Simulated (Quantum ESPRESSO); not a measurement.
# BN (P6_3/mmc): potentials for phonons, part 2 of 3

Wanted: the same phonon run on BN (P6_3/mmc) at several levels.

Quantum ESPRESSO 7.5; DFT LDA, scalar-relativistic, plane waves, PseudoDojo norm-conserving pseudopotentials.

So far. Step 2 (A first look): A gap of 4.3 eV opens on this mesh, so the crystal is taken as an insulator; the start stands at -2.9 GPa. Step 4 (Ground state): The cell stands at -0.0057 GPa, close enough for phonons.

The database entry behind the starting cell differs from later determinations by our own check (about 0.3 % short, minor phase), so it need not match the best structure at ambient conditions.

### Step 5. Linear response at Γ

At q = 0 one unit cell holds all displacements; symmetry groups them into irreducible representations that are solved one by one. The response to a field gives ε∞ and the Born charges, which polar modes need.

Input file ph.in:

```
phonons
&inputph
   prefix = 'x'
   outdir = './tmp'
   fildyn = 'g.dyn'
   tr2_ph = 1.0d-18
   epsil = .true.
/
0.000000000000 0.000000000000 0.000000000000
```

On the command line:

```
$ OMP_NUM_THREADS=1 mpirun -n 4 ph.x -nk 4 -in ph.in > ph.out
```

Log:

```text
[banners, grids, parts of the stress and lines that vanish by symmetry left out]
[banner, memory and clock lines left out]
Program PHONON v.7.5

     ./tmp/x.save/

     IMPORTANT: XC functional enforced from input :
     Exchange-correlation= PW
                           (   1   4   0   0   0   0   0)
     Any further DFT definition will be discarded
     Please, verify this is what you really want

     G-vector sticks info

     Reading collected, re-writing distributed wavefunctions in ./tmp/

     Number and degeneracy of irreps per q-point
       N         xq(1)         xq(2)         xq(3)   N irreps
       1   0.000000000   0.000000000   0.000000000       8
        1   1   2   2   1   1   2   2

     Calculation of q =    0.0000000   0.0000000   0.0000000

     phonons

     bravais-lattice index     =            4
     lattice parameter (alat)  =       4.7037  a.u.
     unit-cell volume          =     234.6676 (a.u.)^3
     number of atoms/cell      =            4
     number of atomic types    =            2
     kinetic-energy cut-off    =      84.0000  Ry
     charge density cut-off    =     336.0000  Ry
     convergence threshold     =      1.0E-18
     beta                      =       0.7000
     number of iterations used =            4
     Exchange-correlation= PW
                           (   1   4   0   0   0   0   0)

     celldm(1)=    4.70366  celldm(2)=    0.00000  celldm(3)=    2.60384
     celldm(4)=    0.00000  celldm(5)=    0.00000  celldm(6)=    0.00000

     crystal axes: (cart. coord. in units of alat)
               a(1) = (  1.0000  0.0000  0.0000 )
               a(2) = ( -0.5000  0.8660  0.0000 )
               a(3) = (  0.0000  0.0000  2.6038 )

     reciprocal axes: (cart. coord. in units 2 pi/alat)
               b(1) = (  1.0000  0.5774 -0.0000 )
               b(2) = (  0.0000  1.1547  0.0000 )
               b(3) = (  0.0000 -0.0000  0.3840 )

     Atoms inside the unit cell:

     Cartesian axes

     site n.  atom      mass           positions (alat units)
        1  B      10.8100   tau(    1) = (   -0.00000    0.57735    0.65096  )
        2  B      10.8100   tau(    2) = (    0.50000    0.28868    1.95288  )
        3  N      14.0070   tau(    3) = (   -0.00000    0.57735    1.95288  )
        4  N      14.0070   tau(    4) = (    0.50000    0.28868    0.65096  )

     Computing dynamical matrix for
                    q = (   0.0000000   0.0000000   0.0000000 )

     25 Sym.Ops. (with q -> -q+G )

     G cutoff =  188.3008  (  24377 G-vectors)     FFT grid: ( 27, 27, 72)
     number of k points=    36
                       cart. coord. in units 2pi/alat
        k(    1) = (   0.0000000   0.0000000   0.0000000), wk =   0.0061728
        k(    2) = (   0.0000000   0.0000000   0.0960122), wk =   0.0123457
        k(    3) = (   0.0000000   0.0000000  -0.1920244), wk =   0.0061728
        [... further k-points left out ...]

     PseudoPot. # 1 for B  read from file:
     ./pseudo/B.upf
     Pseudo is Norm-conserving + core correction, Zval =  3.0
     Using radial grid of 1498 points,  4 beta functions with:
                l(1) =   0
                l(2) =   0
                l(3) =   1
                l(4) =   1

     PseudoPot. # 2 for N  read from file:
     ./pseudo/N.upf
     Pseudo is Norm-conserving + core correction, Zval =  5.0
     Using radial grid of 1058 points,  4 beta functions with:
                l(1) =   0
                l(2) =   0
                l(3) =   1
                l(4) =   1

     Mode symmetry, D_6h(6/mmm) point group:

     Electric field:
     Dielectric constant
     Born effective charges as d Force / d E

     Atomic displacements:
     There are    8 irreducible representations

     Representation     1      1 modes -  To be done

     Representation     2      1 modes -  To be done

     Representation     3      2 modes -  To be done

     Representation     4      2 modes -  To be done

     Representation     5      1 modes -  To be done

     Representation     6      1 modes -  To be done

     Representation     7      2 modes -  To be done

     Representation     8      2 modes -  To be done

     Alpha used in Ewald sum =   2.8000

     Electric Fields Calculation

      iter #   1   av.it.:   6.6
      thresh= 1.000E-02 alpha_mix =  0.700 |ddv_scf|^2 =  5.056E-07

      iter #   2   av.it.:  10.6
      thresh= 7.110E-05 alpha_mix =  0.700 |ddv_scf|^2 =  2.053E-08

      iter #   3   av.it.:   9.9
      thresh= 1.433E-05 alpha_mix =  0.700 |ddv_scf|^2 =  1.140E-10

      iter #   4   av.it.:  11.2
      thresh= 1.068E-06 alpha_mix =  0.700 |ddv_scf|^2 =  3.915E-12

      iter #   5   av.it.:  10.9
      thresh= 1.979E-07 alpha_mix =  0.700 |ddv_scf|^2 =  2.625E-14

      iter #   6   av.it.:  11.5
      thresh= 1.620E-08 alpha_mix =  0.700 |ddv_scf|^2 =  6.240E-16

      iter #   7   av.it.:  11.9
      thresh= 2.498E-09 alpha_mix =  0.700 |ddv_scf|^2 =  2.727E-18

      iter #   8   av.it.:  11.8
      thresh= 1.651E-10 alpha_mix =  0.700 |ddv_scf|^2 =  2.406E-20

     End of electric fields calculation

          Dielectric constant in cartesian axis

          (       4.846418590       0.000000000       0.000000000 )
          (      -0.000000000       4.846418590       0.000000000 )
          (      -0.000000000       0.000000000       2.847683499 )

          Effective charges (d Force / dE) in cartesian axis without acoustic sum rule applied (asr)

           atom    1  B     Mean Z*:        2.07132
      Ex  (        2.69737       -0.00000       -0.00000 )
      Ey  (       -0.00000        2.69737        0.00000 )
      Ez  (        0.00000        0.00000        0.81922 )
           atom    2  B     Mean Z*:        2.07132
      Ex  (        2.69737       -0.00000        0.00000 )
      Ey  (       -0.00000        2.69737       -0.00000 )
      Ez  (       -0.00000        0.00000        0.81922 )
           atom    3  N     Mean Z*:       -2.07126
      Ex  (       -2.69740        0.00000        0.00000 )
      Ey  (        0.00000       -2.69740       -0.00000 )
      Ez  (        0.00000       -0.00000       -0.81898 )
           atom    4  N     Mean Z*:       -2.07126
      Ex  (       -2.69740        0.00000       -0.00000 )
      Ey  (        0.00000       -2.69740       -0.00000 )
      Ez  (       -0.00000        0.00000       -0.81898 )

          Effective charges Sum: Mean:        0.00013
             -0.00005        0.00000        0.00000
              0.00000       -0.00005        0.00000
             -0.00000       -0.00000        0.00048

          Effective charges (d Force / dE) in cartesian axis with asr applied:
           atom    1  B     Mean Z*:        2.07129
      E*x (        2.69738       -0.00000        0.00000 )
      E*y (       -0.00000        2.69738        0.00000 )
      E*z (        0.00000        0.00000        0.81910 )
           atom    2  B     Mean Z*:        2.07129
      E*x (        2.69738       -0.00000        0.00000 )
      E*y (       -0.00000        2.69738        0.00000 )
      E*z (       -0.00000        0.00000        0.81910 )
           atom    3  N     Mean Z*:       -2.07129
      E*x (       -2.69738        0.00000        0.00000 )
      E*y (        0.00000       -2.69738       -0.00000 )
      E*z (        0.00000       -0.00000       -0.81910 )
           atom    4  N     Mean Z*:       -2.07129
      E*x (       -2.69738        0.00000       -0.00000 )
      E*y (        0.00000       -2.69738       -0.00000 )
      E*z (       -0.00000        0.00000       -0.81910 )

     Representation #   1 mode #   1

     Self-consistent Calculation

      iter #   1   av.it.:   6.2
      thresh= 1.000E-02 alpha_mix =  0.700 |ddv_scf|^2 =  3.222E-05

      iter #   2   av.it.:   9.5
      thresh= 5.676E-04 alpha_mix =  0.700 |ddv_scf|^2 =  3.781E-05

      iter #   3   av.it.:   8.8
      thresh= 6.149E-04 alpha_mix =  0.700 |ddv_scf|^2 =  4.974E-10

      iter #   4   av.it.:   9.4
      thresh= 2.230E-06 alpha_mix =  0.700 |ddv_scf|^2 =  1.454E-11

      iter #   5   av.it.:   9.6
      thresh= 3.813E-07 alpha_mix =  0.700 |ddv_scf|^2 =  1.211E-13

      iter #   6   av.it.:   9.2
      thresh= 3.480E-08 alpha_mix =  0.700 |ddv_scf|^2 =  3.461E-16

[...]
End of self-consistent calculation

     Convergence has been achieved

     Representation #   2 mode #   2

     Self-consistent Calculation

[...]
End of self-consistent calculation

     Convergence has been achieved

     Representation #   3 modes #   3   4

     Self-consistent Calculation

[...]
End of self-consistent calculation

     Convergence has been achieved

     Representation #   4 modes #   5   6

     Self-consistent Calculation

[...]
End of self-consistent calculation

     Convergence has been achieved

     Representation #   5 mode #   7

     Self-consistent Calculation

[...]
End of self-consistent calculation

     Convergence has been achieved

     Representation #   6 mode #   8

     Self-consistent Calculation

[...]
End of self-consistent calculation

     Convergence has been achieved

     Representation #   7 modes #   9  10

     Self-consistent Calculation

[...]
iter #   7   av.it.:  11.2
      thresh= 1.494E-10 alpha_mix =  0.700 |ddv_scf|^2 =  1.605E-19

     End of self-consistent calculation

     Convergence has been achieved

     Representation #   8 modes #  11  12

     Self-consistent Calculation

      iter #   1   av.it.:   5.7
      thresh= 1.000E-02 alpha_mix =  0.700 |ddv_scf|^2 =  1.722E-08

      iter #   2   av.it.:  11.2
      thresh= 1.312E-05 alpha_mix =  0.700 |ddv_scf|^2 =  2.085E-10

      iter #   3   av.it.:  11.0
      thresh= 1.444E-06 alpha_mix =  0.700 |ddv_scf|^2 =  7.709E-12

      iter #   4   av.it.:  11.0
      thresh= 2.776E-07 alpha_mix =  0.700 |ddv_scf|^2 =  1.484E-13

      iter #   5   av.it.:  10.8
      thresh= 3.852E-08 alpha_mix =  0.700 |ddv_scf|^2 =  2.510E-16

      iter #   6   av.it.:  11.5
      thresh= 1.584E-09 alpha_mix =  0.700 |ddv_scf|^2 =  5.970E-19

     End of self-consistent calculation

     Convergence has been achieved

     Number of q in the star =    1
     List of q in the star:
          1   0.000000000   0.000000000   0.000000000

          Dielectric constant in cartesian axis

          (       4.846418590       0.000000000       0.000000000 )
          (      -0.000000000       4.846418590       0.000000000 )
          (      -0.000000000       0.000000000       2.847683499 )

          Effective charges (d Force / dE) in cartesian axis without acoustic sum rule applied (asr)

           atom    1  B     Mean Z*:        2.07132
      Ex  (        2.69737       -0.00000       -0.00000 )
      Ey  (       -0.00000        2.69737        0.00000 )
      Ez  (        0.00000        0.00000        0.81922 )
           atom    2  B     Mean Z*:        2.07132
      Ex  (        2.69737       -0.00000        0.00000 )
      Ey  (       -0.00000        2.69737       -0.00000 )
      Ez  (       -0.00000        0.00000        0.81922 )
           atom    3  N     Mean Z*:       -2.07126
      Ex  (       -2.69740        0.00000        0.00000 )
      Ey  (        0.00000       -2.69740       -0.00000 )
      Ez  (        0.00000       -0.00000       -0.81898 )
           atom    4  N     Mean Z*:       -2.07126
      Ex  (       -2.69740        0.00000       -0.00000 )
      Ey  (        0.00000       -2.69740       -0.00000 )
      Ez  (       -0.00000        0.00000       -0.81898 )

          Effective charges Sum: Mean:        0.00013
             -0.00005        0.00000        0.00000
              0.00000       -0.00005        0.00000
             -0.00000       -0.00000        0.00048

          Effective charges (d Force / dE) in cartesian axis with asr applied:
           atom    1  B     Mean Z*:        2.07129
      E*x (        2.69738       -0.00000        0.00000 )
      E*y (       -0.00000        2.69738        0.00000 )
      E*z (        0.00000        0.00000        0.81910 )
           atom    2  B     Mean Z*:        2.07129
      E*x (        2.69738       -0.00000        0.00000 )
      E*y (       -0.00000        2.69738        0.00000 )
      E*z (       -0.00000        0.00000        0.81910 )
           atom    3  N     Mean Z*:       -2.07129
      E*x (       -2.69738        0.00000        0.00000 )
      E*y (        0.00000       -2.69738       -0.00000 )
      E*z (        0.00000       -0.00000       -0.81910 )
           atom    4  N     Mean Z*:       -2.07129
      E*x (       -2.69738        0.00000       -0.00000 )
      E*y (        0.00000       -2.69738       -0.00000 )
      E*z (       -0.00000        0.00000       -0.81910 )

     Diagonalizing the dynamical matrix

     q = (    0.000000000   0.000000000   0.000000000 )

 **************************************************************************
     freq (    1) =      -0.076980 [THz] =      -2.567764 [cm-1]
     freq (    2) =      -0.076980 [THz] =      -2.567764 [cm-1]
     freq (    3) =      -0.057343 [THz] =      -1.912747 [cm-1]
     freq (    4) =       1.513665 [THz] =      50.490439 [cm-1]
     freq (    5) =       1.513665 [THz] =      50.490439 [cm-1]
     freq (    6) =       3.425727 [THz] =     114.269964 [cm-1]
     freq (    7) =      22.669829 [THz] =     756.184105 [cm-1]
     freq (    8) =      24.503072 [THz] =     817.334515 [cm-1]
     freq (    9) =      41.551158 [THz] =    1385.997428 [cm-1]
     freq (   10) =      41.551158 [THz] =    1385.997428 [cm-1]
     freq (   11) =      41.552084 [THz] =    1386.028319 [cm-1]
     freq (   12) =      41.552084 [THz] =    1386.028319 [cm-1]
 **************************************************************************

     Mode symmetry, D_6h(6/mmm) point group:

     freq (   1-   2) =         -2.6  [cm-1]   --> E_1u            I
     freq (   3-   3) =         -1.9  [cm-1]   --> A_2u            I
     freq (   4-   5) =         50.5  [cm-1]   --> E_2g            R
     freq (   6-   6) =        114.3  [cm-1]   --> B_1g
     freq (   7-   7) =        756.2  [cm-1]   --> A_2u            I
     freq (   8-   8) =        817.3  [cm-1]   --> B_1g
     freq (   9-  10) =       1386.0  [cm-1]   --> E_2g            R
     freq (  11-  12) =       1386.0  [cm-1]   --> E_1u            I
```

Elapsed: 1.8 min, on 4 MPI ranks of Arm Neoverse V2, shared host.

Numbers from this step:

| Item | Value |
| --- | --- |
| miss of the charge sum rule | 4.80e-4 e |
| largest acoustic frequency at the zone centre before the sum rule | -2.57 cm⁻¹ |
| highest optical zone-centre mode (no LO-TO term) | 1386 cm⁻¹ |
| lowest optical zone-centre mode | 50.49 cm⁻¹ |
| mean high-frequency dielectric constant | 4.180 |
| largest Born charge in size (third of the trace) | 2.071 e |

Born charge (rows field, columns displacement), before the sum rule (e), principal values of the symmetric part by kind of site:

```tsv
atom	atoms with these values	low	middle	high	mean
B1	2	0.82	2.70	2.70	2.07
N3	2	-2.70	-2.70	-0.82	-2.07
```

In full for N3:

```
-2.70  0.00  0.00
 0.00 -2.70  0.00
 0.00  0.00 -0.82
```

High-frequency dielectric tensor:

```
4.85 0.00 0.00
0.00 4.85 0.00
0.00 0.00 2.85
```

The acoustic modes at Γ come out as far as 2.6 cm⁻¹ from zero, where they should vanish, a small numerical error; the Born charges miss their sum rule by 4.8e-4 e, which is good.

### Step 6. Zone-centre analysis

A rigid shift of the crystal must cost nothing, but grids and finite bases break this; the acoustic sum rule is imposed before the matrix is diagonalised again. With Born charges the intensities follow, and the static dielectric tensor.

Input file dynmat.in:

```
&input
   fildyn = 'g.dyn'
   asr = 'crystal'
   fileig = 'dynmat.eig'
   lperm = .true.
/
```

On the command line:

```
$ dynmat.x -in dynmat.in > dynmat.out
```

Log:

```text
[banner, memory and clock lines left out]
Program DYNMAT v.7.5

     Reading Dynamical Matrix from file g.dyn
     ...Force constants read
     ...epsilon and Z* read
     Acoustic Sum Rule: || Z*(ASR) - Z*(orig)|| =    2.438189E-04
     Acoustic Sum Rule: ||dyn(ASR) - dyn(orig)||=    1.439561E-05
     A direction for q was not specified:TO-LO splitting will be absent

     Polarizability (A^3 units)
     multiply by 0.485423 for Clausius-Mossotti correction
        10.643960   -0.000000   -0.000000
         0.000000   10.643960    0.000000
         0.000000    0.000000    5.112982

     IR activities are in (D/A)^2/amu units

# mode   [cm-1]    [THz]      IR
    1     -0.00   -0.0000    0.0000
    2      0.00    0.0000    0.0000
    3      0.00    0.0000    0.0000
    4     50.49    1.5137    0.0000
    5     50.49    1.5137    0.0000
    6    114.27    3.4257    0.0000
    7    756.18   22.6698    5.0740
    8    817.33   24.5031    0.0000
    9   1386.00   41.5512    0.0000
   10   1386.00   41.5512    0.0000
   11   1386.03   41.5521   55.0253
   12   1386.03   41.5521   55.0253

Electronic dielectric permittivity tensor (relative, adimensional)
         4.846419   -0.000000   -0.000000
         0.000000    4.846419    0.000000
         0.000000    0.000000    2.847683

 ... with zone-center polar mode contributions
         6.603191    0.000000    0.000000
         0.000000    6.603191    0.000000
         0.000000    0.000000    3.391930

[end of the log left out, with the tail of the file of modes that dynmat.x writes under the same name]
```

Elapsed: 0.52 s, on 1 thread.

This step gave:

```yaml
mean_static_dielectric_constant: 5.533
```

Unit eigenvectors of the mass-weighted matrix after the sum rule; no LO-TO term. Modes at Γ, with each element's share of the kinetic energy:

```tsv
mode	frequency (cm⁻¹)	B %	N %
1	0.0	44	56
2	0.0	44	56
3	0.0	44	56
4	50.5	44	56
5	50.5	44	56
6	114.3	44	56
7	756.2	56	44
8	817.3	56	44
9	1386.0	56	44
10	1386.0	56	44
11	1386.0	56	44
12	1386.0	56	44
```

Displacements in mode 5 (50.5 cm⁻¹), the largest set to 1:
```
B1  -0.29 -1.00  0.00
B2   0.29  1.00  0.00
N3   0.29  1.00  0.00
N4  -0.29 -1.00  0.00
```

Displacements in mode 7 (756.2 cm⁻¹), the largest set to 1:
```
B1   0.00  0.00  1.00
B2   0.00  0.00  1.00
N3   0.00  0.00 -0.77
N4   0.00  0.00 -0.77
```

Degenerate modes summed, no LO-TO term. Lines of the infrared spectrum (strongest = 100):

```tsv
position (cm⁻¹)	lines merged	IR intensity, relative
50	2	0.0
114	1	0.0
756	1	4.6
817	1	0.0
1386	4	100
```

Static dielectric tensor (ions relaxed, fixed cell):

```
6.60 0.00 0.00
0.00 6.60 0.00
0.00 0.00 3.39
```

The rule moves no optical mode by more than 0.1 cm⁻¹.

### Step 7. The LO-TO splitting (1 0 0)

A longitudinal polar mode sets up a macroscopic field that stiffens it; the term hangs on the direction from which q goes to zero.

Input file dynmat.in:

```
&input
   fildyn = 'g.dyn'
   asr = 'crystal'
   fileig = 'dynmat.eig'
   q(1) = 1.0
   q(2) = 0.0
   q(3) = 0.0
/
```

On the command line:

```
$ dynmat.x -in dynmat.in > dynmat.out
```

Log:

```text
[banner, memory and clock lines left out]
Program DYNMAT v.7.5

     Reading Dynamical Matrix from file g.dyn
     ...Force constants read
     ...epsilon and Z* read
     Acoustic Sum Rule: || Z*(ASR) - Z*(orig)|| =    2.438189E-04
     Acoustic Sum Rule: ||dyn(ASR) - dyn(orig)||=    1.439561E-05

     Polarizability (A^3 units)
     multiply by 0.485423 for Clausius-Mossotti correction
        10.643960   -0.000000   -0.000000
         0.000000   10.643960    0.000000
         0.000000    0.000000    5.112982

     IR activities are in (D/A)^2/amu units

# mode   [cm-1]    [THz]      IR
    1     -0.00   -0.0000    0.0000
    2     -0.00   -0.0000    0.0000
    3      0.00    0.0000    0.0000
    4     50.49    1.5137    0.0000
    5     50.49    1.5137    0.0000
    6    114.27    3.4257    0.0000
    7    756.18   22.6698    5.0740
    8    817.33   24.5031    0.0000
    9   1386.00   41.5512    0.0000
   10   1386.00   41.5512    0.0000
   11   1386.03   41.5521   55.0253
   12   1617.85   48.5019   55.0253

[end of the log left out, with the tail of the file of modes that dynmat.x writes under the same name]
```

Elapsed: 0.53 s, on 1 thread.

Read from the output:

| Item | Value |
| --- | --- |
| highest mode moved by the LO-TO term | 1618 cm⁻¹ |

Zone-centre frequencies as printed; negative means imaginary. Modes:

```tsv
mode	frequency (cm⁻¹)
1	0
2	0
3	0
4	50.49
5	50.49
6	114.3
7	756.2
8	817.3
9	1386
10	1386
11	1386
12	1618
```

The field moves one mode, from 1386 to 1618 cm⁻¹; the others stay.

(Continued in part 3 of 3.)

[Host names and launcher messages were left out of these logs when they were recorded.]

[Logs are printed without paths, hosts, clocks, repeated set-up lines and the standing remarks that a program may print on its own settings, such as how far it seeks lower states.]

[Hosts, paths, dates, database ids (printed as entryN), source tags and the programs' standing remarks are cut or masked in the printed files.]
